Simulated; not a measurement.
# Charge state 0 of Rb_Zn in ZnO (P6_3mc)

Wanted: the geometry of Rb_Zn at charge 0 in ZnO (P6_3mc), and the states that it brings. We take a cell of 72 host atoms with 1 Zn taken out and 1 Rb put in.

Calculated with an electronic-structure code; plane-wave PAW DFT, r2SCAN; relaxation and single points of a defect supercell.

## 1. The starting structure

The cell holds 72 atoms: 35 Zn, 36 O and 1 Rb. Cell: a = 9.705 Å, b = 9.705 Å, c = 10.424 Å, α = 90.0°, β = 90.0°, γ = 120.0°. It derives from ZnO (space group P6_3mc). Nearest the centre at fractional (0.444, 0.556, 0.500): Rb38 at 0.00 Å, O11 at 1.97 Å, O43 at 1.97 Å, O35 at 1.97 Å, O40 at 1.98 Å, Zn41 at 3.21 Å, Zn9 at 3.21 Å, Zn13 at 3.21 Å.

The host's dielectric constants go in as inputs: (5.30, 5.30, 5.34) for the electrons alone, (10.07, 10.07, 10.93) with the ions, from a response run on this crystal (DFPT, PBEsol) at that run's own cell.

The cell's shortest repeat is 9.7 Å.

The run is spin-polarised, with the moment locked to 1 μB.

## 2. Geometry, r2SCAN

Each atom starts 0.05 Å or so off its site in a random direction: a symmetric start keeps its symmetry, and would miss off-centre moves and Jahn–Teller distortions. Forces are taken at one point at (¼, ¼, ¼). The electron count is odd, so at least one spin is unpaired; this run locks the moment at 1 μB.

Contents of q0_M1.relax/input.yaml:

```yaml
crystal:
  lattice:
    - [9.70468648, 0.0, 0.0]
    - [-4.85234324, 8.40450503, 0.0]
    - [0.0, 0.0, 10.424417]
  atoms:
    - { symbol: Zn, position: [0.22222222, 0.11111111, 0.25020876] }
    - { symbol: Zn, position: [0.11111111, 0.22222222, 0.00020876] }
    - { symbol: O, position: [0.22222222, 0.11111111, 0.43994624] }
    - { symbol: O, position: [0.11111111, 0.22222222, 0.18994624] }
    - { symbol: Zn, position: [0.22222222, 0.11111111, 0.75020876] }
    - { symbol: Zn, position: [0.11111111, 0.22222222, 0.50020876] }
    - { symbol: O, position: [0.22222222, 0.11111111, 0.93994624] }
    - { symbol: O, position: [0.11111111, 0.22222222, 0.68994624] }
    - { symbol: Zn, position: [0.22222222, 0.44444444, 0.25020876] }
    - { symbol: Zn, position: [0.11111111, 0.55555556, 0.00020876] }
    - { symbol: O, position: [0.22222222, 0.44444444, 0.43994624] }
    - { symbol: O, position: [0.11111111, 0.55555556, 0.18994624] }
    - { symbol: Zn, position: [0.22222222, 0.44444444, 0.75020876] }
    - { symbol: Zn, position: [0.11111111, 0.55555556, 0.50020876] }
    - { symbol: O, position: [0.22222222, 0.44444444, 0.93994624] }
    - { symbol: O, position: [0.11111111, 0.55555556, 0.68994624] }
    - { symbol: Zn, position: [0.22222222, 0.77777778, 0.25020876] }
    - { symbol: Zn, position: [0.11111111, 0.88888889, 0.00020876] }
    - { symbol: O, position: [0.22222222, 0.77777778, 0.43994624] }
    - { symbol: O, position: [0.11111111, 0.88888889, 0.18994624] }
    - { symbol: Zn, position: [0.22222222, 0.77777778, 0.75020876] }
    - { symbol: Zn, position: [0.11111111, 0.88888889, 0.50020876] }
    - { symbol: O, position: [0.22222222, 0.77777778, 0.93994624] }
    - { symbol: O, position: [0.11111111, 0.88888889, 0.68994624] }
    - { symbol: Zn, position: [0.55555556, 0.11111111, 0.25020876] }
    - { symbol: Zn, position: [0.44444444, 0.22222222, 0.00020876] }
    - { symbol: O, position: [0.55555556, 0.11111111, 0.43994624] }
    - { symbol: O, position: [0.44444444, 0.22222222, 0.18994624] }
    - { symbol: Zn, position: [0.55555556, 0.11111111, 0.75020876] }
    - { symbol: Zn, position: [0.44444444, 0.22222222, 0.50020876] }
    - { symbol: O, position: [0.55555556, 0.11111111, 0.93994624] }
    - { symbol: O, position: [0.44444444, 0.22222222, 0.68994624] }
    - { symbol: Zn, position: [0.55555556, 0.44444444, 0.25020876] }
    - { symbol: Zn, position: [0.44444444, 0.55555556, 0.00020876] }
    - { symbol: O, position: [0.55555556, 0.44444444, 0.43994624] }
    - { symbol: O, position: [0.44444444, 0.55555556, 0.18994624] }
    - { symbol: Zn, position: [0.55555556, 0.44444444, 0.75020876] }
    - { symbol: Rb, position: [0.44444444, 0.55555556, 0.50020876] }
    - { symbol: O, position: [0.55555556, 0.44444444, 0.93994624] }
    - { symbol: O, position: [0.44444444, 0.55555556, 0.68994624] }
    - { symbol: Zn, position: [0.55555556, 0.77777778, 0.25020876] }
    - { symbol: Zn, position: [0.44444444, 0.88888889, 0.00020876] }
    - { symbol: O, position: [0.55555556, 0.77777778, 0.43994624] }
    - { symbol: O, position: [0.44444444, 0.88888889, 0.18994624] }
    - { symbol: Zn, position: [0.55555556, 0.77777778, 0.75020876] }
    - { symbol: Zn, position: [0.44444444, 0.88888889, 0.50020876] }
    - { symbol: O, position: [0.55555556, 0.77777778, 0.93994624] }
    - { symbol: O, position: [0.44444444, 0.88888889, 0.68994624] }
    - { symbol: Zn, position: [0.88888889, 0.11111111, 0.25020876] }
    - { symbol: Zn, position: [0.77777778, 0.22222222, 0.00020876] }
    - { symbol: O, position: [0.88888889, 0.11111111, 0.43994624] }
    - { symbol: O, position: [0.77777778, 0.22222222, 0.18994624] }
    - { symbol: Zn, position: [0.88888889, 0.11111111, 0.75020876] }
    - { symbol: Zn, position: [0.77777778, 0.22222222, 0.50020876] }
    - { symbol: O, position: [0.88888889, 0.11111111, 0.93994624] }
    - { symbol: O, position: [0.77777778, 0.22222222, 0.68994624] }
    - { symbol: Zn, position: [0.88888889, 0.44444444, 0.25020876] }
    - { symbol: Zn, position: [0.77777778, 0.55555556, 0.00020876] }
    - { symbol: O, position: [0.88888889, 0.44444444, 0.43994624] }
    - { symbol: O, position: [0.77777778, 0.55555556, 0.18994624] }
    - { symbol: Zn, position: [0.88888889, 0.44444444, 0.75020876] }
    - { symbol: Zn, position: [0.77777778, 0.55555556, 0.50020876] }
    - { symbol: O, position: [0.88888889, 0.44444444, 0.93994624] }
    - { symbol: O, position: [0.77777778, 0.55555556, 0.68994624] }
    - { symbol: Zn, position: [0.88888889, 0.77777778, 0.25020876] }
    - { symbol: Zn, position: [0.77777778, 0.88888889, 0.00020876] }
    - { symbol: O, position: [0.88888889, 0.77777778, 0.43994624] }
    - { symbol: O, position: [0.77777778, 0.88888889, 0.18994624] }
    - { symbol: Zn, position: [0.88888889, 0.77777778, 0.75020876] }
    - { symbol: Zn, position: [0.77777778, 0.88888889, 0.50020876] }
    - { symbol: O, position: [0.88888889, 0.77777778, 0.93994624] }
    - { symbol: O, position: [0.77777778, 0.88888889, 0.68994624] }
  host:
    repeats: [3, 3, 2]
    atoms:
      - { symbol: Zn, position: [0.66666667, 0.33333333, 0.50041752] }
      - { symbol: Zn, position: [0.33333333, 0.66666667, 0.00041752] }
      - { symbol: O, position: [0.66666667, 0.33333333, 0.87989248] }
      - { symbol: O, position: [0.33333333, 0.66666667, 0.37989248] }
basis:
  ecutwfc: 500
  xc_grid: 2
hamiltonian:
  xc: r2scan
  pseudopotentials: { kind: paw, paw: { folder: soft_1 } }
kpoints:
  mp_grid: { grid: [1, 1, 1], shift: [0.25, 0.25, 0.25] }
magnetization:
  spin_polarized: true
  initial_magnetization: 1
  spin_locking: { lock_magnetization: hard }
scf:
  occupations: { method: fixed }
  max_iter: 100
output:
  forces: true
  charged_corrections:
    epsilon: [5.3, 5.3, 5.34]
    static_epsilon: [10.07, 10.07, 10.93]
    defect_position: [0.444444, 0.555556, 0.500209]
relax:
  f_tol: 0.02
  max_steps: 80
  random_displacement: { amplitude: 0.05, seed: 2766 }
checkpoint:
  write: "../q0_M1.relax.run"
  compress: false
  write_wavefunctions: true
  write_every: 100000
```

Command:

```sh
$ dft run input.yaml --threads 4 --pin off --max-ram 15073MiB --backend cpu --events-out ev --progress --plain --runs-dir out
```

Numbers of over 12 decimals in the logs are rounded to 6 here.

The log of the run:

```text
[... repeated set-up lines and file paths are left out, and long positions are rounded to six places ...]
Warning: This run holds its total moment fixed (magnetization.spin_locking.lock_magnetization: hard) and mixes its density by anderson or broyden (scf.mixing.algorithm, typed or taken by auto). [...]
Engine: dft, aarch64-unknown-linux-gnu
Pseudopotentials: kind: paw
Pseudopotential: Zn, paw, valence charge 12, recommended cutoff 500 eV (meta_gga), soft_1/Zn.paw
Pseudopotential: O, paw, valence charge 6, recommended cutoff 500 eV (meta_gga), soft_1/O.paw
Pseudopotential: Rb, paw, valence charge 9, recommended cutoff 500 eV (meta_gga), soft_1/Rb.paw
Functional definition: r2SCAN
  parameter k0 = 0.174
  parameter k1 = 0.065
  parameter a1 = 4.9479
  exchange = r2scan_x(k0 = k0, k1 = k1, a1 = a1)
  correlation = r2scan_c
Crystal: 72 atoms, lattice volume = 850.248 Å³
Basis set: ecut = 500 eV, 21561 PW (Γ), exchange–correlation on 144×144×160 points (8 copies of the dense FFT grid, shifted against one another)
Bands: 395, of which v1, the nominal top of the filled ones, is band 323 counted from 1 (322 counted from 0)
Symmetry: 1 space group operations
k-points: 1
Non-local potential: Zn, projectors of the file, l = 0: 2, l = 1: 2, l = 2: 3, l = 3: 1
Non-local potential: O, projectors of the file, l = 0: 2, l = 1: 2, l = 2: 1
Non-local potential: Rb, projectors of the file, l = 0: 3, l = 1: 2, l = 2: 2
PAW form: soft (Blöchl's): semilocal exchange-correlation on the pseudo side does not see the compensation charge
PAW frozen core: Zn, regenerated for the run's functional (the file was generated under x = pbe(κ = 0.804, μ = 0.219515), c = pbe(β = 0.066725))
PAW frozen core: O, regenerated for the run's functional (the file was generated under x = pbe(κ = 0.804, μ = 0.219515), c = pbe(β = 0.066725))
PAW frozen core: Rb, regenerated for the run's functional (the file was generated under x = pbe(κ = 0.804, μ = 0.219515), c = pbe(β = 0.066725))
PAW one-centre angular grid: Zn, 590 points (default); XC on 160 Gauss nodes
PAW one-centre angular grid: O, 302 points (default); XC on 160 Gauss nodes
PAW one-centre angular grid: Rb, 302 points (default); XC on 160 Gauss nodes
Initial density: superposition of atomic densities (chi_scale 0.1, normalization cell, long waves kept (reshape's long-wave potential 0.11 eV rms))
Starting moments: Σ|m| = 1 μB on 72 of 72 sites
Initial wavefunctions: pseudopotential atomic-orbital guess
Functional: x = r2scan, c = r2scan; τ floored in thin density (d = 2e-4 eV/Å³)
SCF iter   1: F=—  HF=-140178.839061 eV  |F-HF|=—  |Δ(HF+E_count)|=         —  Δρ=6.26e-2 (↑6.09e-2 ↓6.26e-2)  dr2=8.02e1  dr2_τ=5.27e-1  dr2_m=5.62e-2  M=1.000 μB ∫|m|=1.063 μB  β_m=1.20  ethr=3.10e-3  ⟨swp⟩=4.0  Hψ=2882  notcnv=0  defer=138
preconditioner: auto → Resta (q_TF=auto, 2.606 Å⁻¹)  ε∞=5.8  [insulator: Δε(μ)=0.083 eV  Ē_g=14.836 eV  n_scr=242 (ndim 8)  ℏωp=32.3 eV  f_vac=0.000  ε∞_Penn≈5.8]
spin=Collinear: Resta preconditioning applied to the charge; magnetization (m = ρ↑ − ρ↓) channel mixes plain (no charge-response kernel on spin).
SCF iter   2: F=—  HF=-140162.531386 eV  |F-HF|=—  |Δ(HF+E_count)|=    1.63e1  Δρ=3.31e-2 (↑3.31e-2 ↓3.24e-2)  dr2=2.61e1  dr2_τ=1.03e-1  dr2_m=4.88e-2  M=1.000 μB ∫|m|=1.201 μB  β_m=1.20  ethr=3.10e-3  ⟨swp⟩=2.0  Hψ=1434  notcnv=0  defer=138  κ⁻¹=1.0e0(r=1)
SCF iter   3: F=—  HF=-140159.599318 eV  |F-HF|=—  |Δ(HF+E_count)|=    2.93e0  Δρ=1.20e-2 (↑1.01e-2 ↓1.20e-2)  dr2=3.92e0  dr2_τ=2.57e-2  dr2_m=5.19e-2  M=1.000 μB ∫|m|=1.279 μB  β_m=1.20  ethr=3.10e-3  ⟨swp⟩=2.0  Hψ=1225  notcnv=0  defer=139  κ⁻¹=3.4e-2(r=2)
SCF iter   4: F=—  HF=-140159.027156 eV  |F-HF|=—  |Δ(HF+E_count)|=   5.72e-1  Δρ=6.19e-3 (↑6.19e-3 ↓5.59e-3)  dr2=1.04e0  dr2_τ=1.39e-2  dr2_m=1.77e-2  M=1.000 μB ∫|m|=1.223 μB  β_m=1.20  ethr=6.07e-4  ⟨swp⟩=2.5  Hψ=1309  notcnv=0  defer=140  κ⁻¹=2.3e-2(r=3)
SCF iter   5: F=—  HF=-140159.259459 eV  |F-HF|=—  |Δ(HF+E_count)|=   2.32e-1  Δρ=4.37e-3 (↑4.03e-3 ↓4.37e-3)  dr2=3.28e-1  dr2_τ=4.79e-3  dr2_m=9.54e-3  M=1.000 μB ∫|m|=1.193 μB  β_m=1.20  ethr=1.61e-4  ⟨swp⟩=2.5  Hψ=1409  notcnv=0  defer=141  κ⁻¹=3.6e-3(r=4)
SCF iter   6: F=—  HF=-140159.402914 eV  |F-HF|=—  |Δ(HF+E_count)|=   1.43e-1  Δρ=2.95e-3 (↑2.65e-3 ↓2.95e-3)  dr2=1.52e-1  dr2_τ=1.35e-3  dr2_m=1.40e-3  M=1.000 μB ∫|m|=1.185 μB  β_m=1.20  ethr=5.08e-5  ⟨swp⟩=2.5  Hψ=1308  notcnv=0  defer=141  κ⁻¹=1.3e-3(r=5)
SCF iter   7: F=—  HF=-140159.479787 eV  |F-HF|=—  |Δ(HF+E_count)|=   7.69e-2  Δρ=1.46e-3 (↑1.32e-3 ↓1.46e-3)  dr2=3.61e-2  dr2_τ=5.75e-4  dr2_m=2.27e-3  M=1.000 μB ∫|m|=1.185 μB  β_m=1.20  ethr=2.36e-5  ⟨swp⟩=3.0  Hψ=1309  notcnv=0  defer=141  κ⁻¹=3.1e-4(r=6)
SCF iter   8: F=—  HF=-140159.477456 eV  |F-HF|=—  |Δ(HF+E_count)|=   2.33e-3  Δρ=9.57e-4 (↑8.17e-4 ↓9.57e-4)  dr2=1.72e-2  dr2_τ=1.67e-4  dr2_m=4.53e-4  M=1.000 μB ∫|m|=1.183 μB  β_m=1.20  ethr=5.59e-6  ⟨swp⟩=2.0  Hψ=1409  notcnv=0  defer=141  κ⁻¹=1.5e-4(r=7)
SCF iter   9: F=—  HF=-140159.470415 eV  |F-HF|=—  |Δ(HF+E_count)|=   7.04e-3  Δρ=3.88e-4 (↑3.11e-4 ↓3.88e-4)  dr2=2.29e-3  dr2_τ=3.85e-5  dr2_m=1.63e-4  M=1.000 μB ∫|m|=1.184 μB  β_m=1.20  ethr=2.66e-6  ⟨swp⟩=2.5  Hψ=1308  notcnv=0  defer=141  κ⁻¹=2.4e-5(r=8)
[...]
relax step   5: F+E_penalty+E_count = -140166.71328556 eV  Δ(F+E_penalty+E_count) = -4.338e-2 eV  max|allowed force component| = 2.254e-1 eV/Å  Δτ_max = 0.1774 Å  (14 SCF iters, dr2 threshold 7.37e-6 eV, accepted)
relax step   6: F+E_penalty+E_count = -140166.72701928 eV  Δ(F+E_penalty+E_count) = -1.373e-2 eV  max|allowed force component| = 9.328e-2 eV/Å  Δτ_max = 0.0749 Å  (14 SCF iters, dr2 threshold 3.17e-6 eV, accepted)
relax step   7: F+E_penalty+E_count = -140166.73077337 eV  Δ(F+E_penalty+E_count) = -3.754e-3 eV  max|allowed force component| = 2.547e-2 eV/Å  Δτ_max = 0.0221 Å  (13 SCF iters, dr2 threshold 1.49e-6 eV, accepted)
[...]
relax step   8: F+E_penalty+E_count = -140166.73091026 eV  Δ(F+E_penalty+E_count) = -1.369e-4 eV  max|allowed force component| = 1.250e-2 eV/Å  Δτ_max = 0.0107 Å  (13 SCF iters, accepted)
NSCF: frozen V_eff on 1 k-points
the band table was solved once a step of the walk had ended and its energy, with any forces and stress, was formed, with the checks that follow a solve (3054 applications of the Hamiltonian). They found nothing against the state; [...]
iter 1 solved again at ethr=2.01e-12 eV; its pass at ethr=3.10e-3 eV (dr2=1.30e-8 eV) is discarded
SCF iter   1: F=—  HF=-140166.730910 eV  |F-HF|=—  |Δ(HF+E_count)|=         —  Δρ=7.52e-7 (↑6.39e-7 ↓7.52e-7)  dr2=1.30e-8  dr2_τ=1.47e-10  dr2_m=4.02e-10  M=1.000 μB ∫|m|=1.222 μB  β_m=1.20  ethr=2.01e-12  ⟨swp⟩=2.0  Hψ=2810  notcnv=0
SCF iter   2: F=-140166.730910 eV  HF=-140166.730910 eV  |F-HF|=1.86e-9  |Δ(HF+E_count)|=   2.39e-9  Δρ=5.11e-7 (↑5.01e-7 ↓5.11e-7)  dr2=7.50e-9  dr2_τ=6.23e-11  dr2_m=2.84e-11  M=1.000 μB ∫|m|=1.222 μB  ethr=2.01e-12  ⟨swp⟩=2.0  Hψ=1443  notcnv=0
SCF 9 converged in 2 iterations: F = -140166.730910 eV  dr2 = 7.50e-9
NSCF: frozen V_eff on 1 k-points
the band table was solved once a step of the walk had ended and its energy, with any forces and stress, was formed, with the checks that follow a solve (2234 applications of the Hamiltonian). They found nothing against the state; [...]
SCF converged after 2 iterations
Stability not checked: this state was not tested for a lower state beside it, because the mixer in use, unlike msr1, does not test its closes by its own steps (another_mixer; see scf.mixing.algorithm and scf.lower_state_search)
Magnetization: 1.0000 μB (323.0000 up, 322.0000 down)
Absolute magnetization: 1.2262 μB (∫|ρ↑−ρ↓|, with the PAW one-centre terms)
Spin contamination: 0.0028 ħ² per cell (⟨S²⟩ above its minimum at these occupations)
Per-site moments (μB) at R_I (Å): [(0.00218412, 0.805531), (0.00123378, 0.802082), (0.012876, 0.810346), [... 69 left out ...]
Free energy (F): -140166.730910 eV
Harris-Foulkes:  -140166.730910 eV  (|F-HF|=1.86e-9)
Internal energy: -140166.730910 eV  (E = F + TS)
E sigma→0 (E₀):  -140166.730910 eV
Fermi energy:    6.906670 (↑ 6.850389, ↓ 6.906670) eV
--- Per-component energies (eV) ---
  E_band       = 860.655450
  E_kinetic    = 11393.521269
  E_local      = -79286.683350  (includes V_loc(G=0)·N_el)
  E_nonlocal   = 31164.231146
  E_hartree    = 29953.261147
  E_xc         = -5101.224561
  E_vxc        = -5587.939552  (∫ρ·V_xc dr)
  E_paw        = -75721.186815  (= ΣΔE_a)
  E_vpaw       = -17057.633106  (= ΣTr[D̂ρ^β])
  E_aug_tail   = 0.011540  (compensation charges beyond the density's cutoff)
  E_vtau       = 328.625284  (kinetic-family band-sum trace: ∫τ·v_τ [+ j·A + Jᵃ·Aᵃ] dr)
  E_ewald      = -52560.972887
  E_core_change = -7.688399  (= ΣΔE_core)
  E_smearing   = -0.000000  (= −TS)
  E_closure    = 0.000000  (closes the sum)
  Σ components = -140166.730910   (vs F -140166.730910, Δ=0.00e0)
--- Forces (eV/Å), atoms counted from 1 ---
  atom   1  Zn    -0.00085356     0.00014705    -0.00321930
  atom   2  Zn     0.00155151    -0.00246153    -0.00142225
  [... 6 atoms left out ...]
  atom   9  Zn    -0.00086421     0.00068637     0.00431753
  [... 1 atom left out ...]
  atom  11  O      0.00090889    -0.00151550    -0.00618533
  [... 1 atom left out ...]
  atom  13  Zn    -0.01249215     0.00124388     0.00180125
  [... 19 atoms left out ...]
  atom  33  Zn     0.00096191    -0.00107433    -0.00380833
  [... 1 atom left out ...]
  atom  35  O     -0.00601958    -0.00997951     0.00163375
  [... 2 atoms left out ...]
  atom  38  Rb     0.00246577     0.00433219    -0.00377014
  [... 1 atom left out ...]
  atom  40  O      0.00482223     0.00437850    -0.00060543
  atom  41  Zn    -0.00046199     0.00182595    -0.00134279
  [... 1 atom left out ...]
  atom  43  O     -0.00966832    -0.00193357     0.00070534
  [... 1 atom left out ...]
  atom  45  Zn    -0.00320419     0.00801664    -0.00105011
  [... 27 atoms left out ...]
  max |Σ_I F_I| component: 6.91e-3 eV/Å
--- Band table (eV) ---
  k-point 0 ↑: bands = ["-18.4291", "-12.0649", "-11.9726", "-11.8832", [... 387 left out ...] "17.7564", "17.8747", "17.9186", "18.0148"]
  k-point 0 ↓: bands = ["-18.4122", "-12.0183", "-11.9208", "-11.8544", [... 387 left out ...] "17.7614", "17.8770", "17.9251", "18.0236"]
--- Relaxed structure (8 steps of the walk, 8 accepted, 0 SCFs on fresh bases) ---
  F+E_penalty+E_count = -140166.73091026 eV   max|allowed force component| = 1.250e-2 eV/Å
  atoms:
    - { symbol: Zn, position: [0.221892, 0.110356, 0.251251] }
    - { symbol: Zn, position: [0.107420, 0.216186, 0.000869] }
    [... 6 atoms left out ...]
    - { symbol: Zn, position: [0.219236, 0.442826, 0.238839] }
    [... 1 atom left out ...]
    - { symbol: O, position: [0.173290, 0.421184, 0.419982] }
    [... 1 atom left out ...]
    - { symbol: Zn, position: [0.214927, 0.440545, 0.764031] }
    [... 19 atoms left out ...]
    - { symbol: Zn, position: [0.557845, 0.441800, 0.238547] }
    [... 1 atom left out ...]
    - { symbol: O, position: [0.581760, 0.418156, 0.419797] }
    [... 2 atoms left out ...]
    - { symbol: Rb, position: [0.445290, 0.553100, 0.515264] }
    [... 1 atom left out ...]
    - { symbol: O, position: [0.444710, 0.555088, 0.759822] }
    - { symbol: Zn, position: [0.556540, 0.779959, 0.239007] }
    [... 1 atom left out ...]
    - { symbol: O, position: [0.578390, 0.825660, 0.420108] }
    [... 1 atom left out ...]
    - { symbol: Zn, position: [0.559135, 0.784812, 0.764007] }
    [... 27 atoms left out ...]
```

Elapsed: 14 min, on 4 threads of Arm Neoverse V1, shared host; peak memory 5 GiB; 56 min of CPU time.

The steps of the relaxation:

```tsv
step	energy less that of the first step (eV)	largest force component (eV/Å)
1	0.0000	8.5590
2	-4.4848	4.1964
3	-6.5688	1.9551
4	-7.1952	0.3433
5	-7.2385	0.2254
6	-7.2523	0.0933
7	-7.2560	0.0255
8	-7.2562	0.0125
```

The atoms that moved most (Å, from the sites as typed, ahead of the random displacement, the mean shift of all atoms taken out):

```tsv
atom	dx	dy	dz	length
O40	0.004	-0.001	0.727	0.727
O35	0.381	-0.218	-0.211	0.487
O11	-0.363	-0.193	-0.209	0.462
O43	-0.012	0.405	-0.208	0.456
O47	-0.006	0.085	0.139	0.163
O39	0.072	-0.040	0.140	0.163
O15	-0.076	-0.036	0.139	0.163
Zn37	0.059	-0.033	0.144	0.159
```

The largest force component ends at 0.0125 eV/Å, within the tolerance of 0.02 eV/Å. The energy fell by 7.26 eV, counted from the randomly displaced start.

Neighbours of Rb38 at the end:

```tsv
atom	distance (Å)
O35	2.489
O11	2.493
O43	2.496
O40	2.549
Zn37	3.221
Zn13	3.236
Zn45	3.243
Zn30	3.258
Zn6	3.260
Zn62	3.263
Zn70	3.268
Zn14	3.289
Zn46	3.292
```

(Continued in part 2 of 2.)

[Logs are printed without paths, hosts, clocks, repeated set-up lines and the standing remarks that a program may print on its own settings, such as how far it seeks lower states.]

[Hosts, paths, dates, database ids (printed as entryN), source tags and the programs' standing remarks are cut or masked in the printed files.]

[A defect's name tells the site on which it was built; relaxed atoms can leave that site.]

[For some hosts the program warned that the k-mesh of the response run may be too coarse for force constants and the static dielectric constant; such warnings are not shown here.]
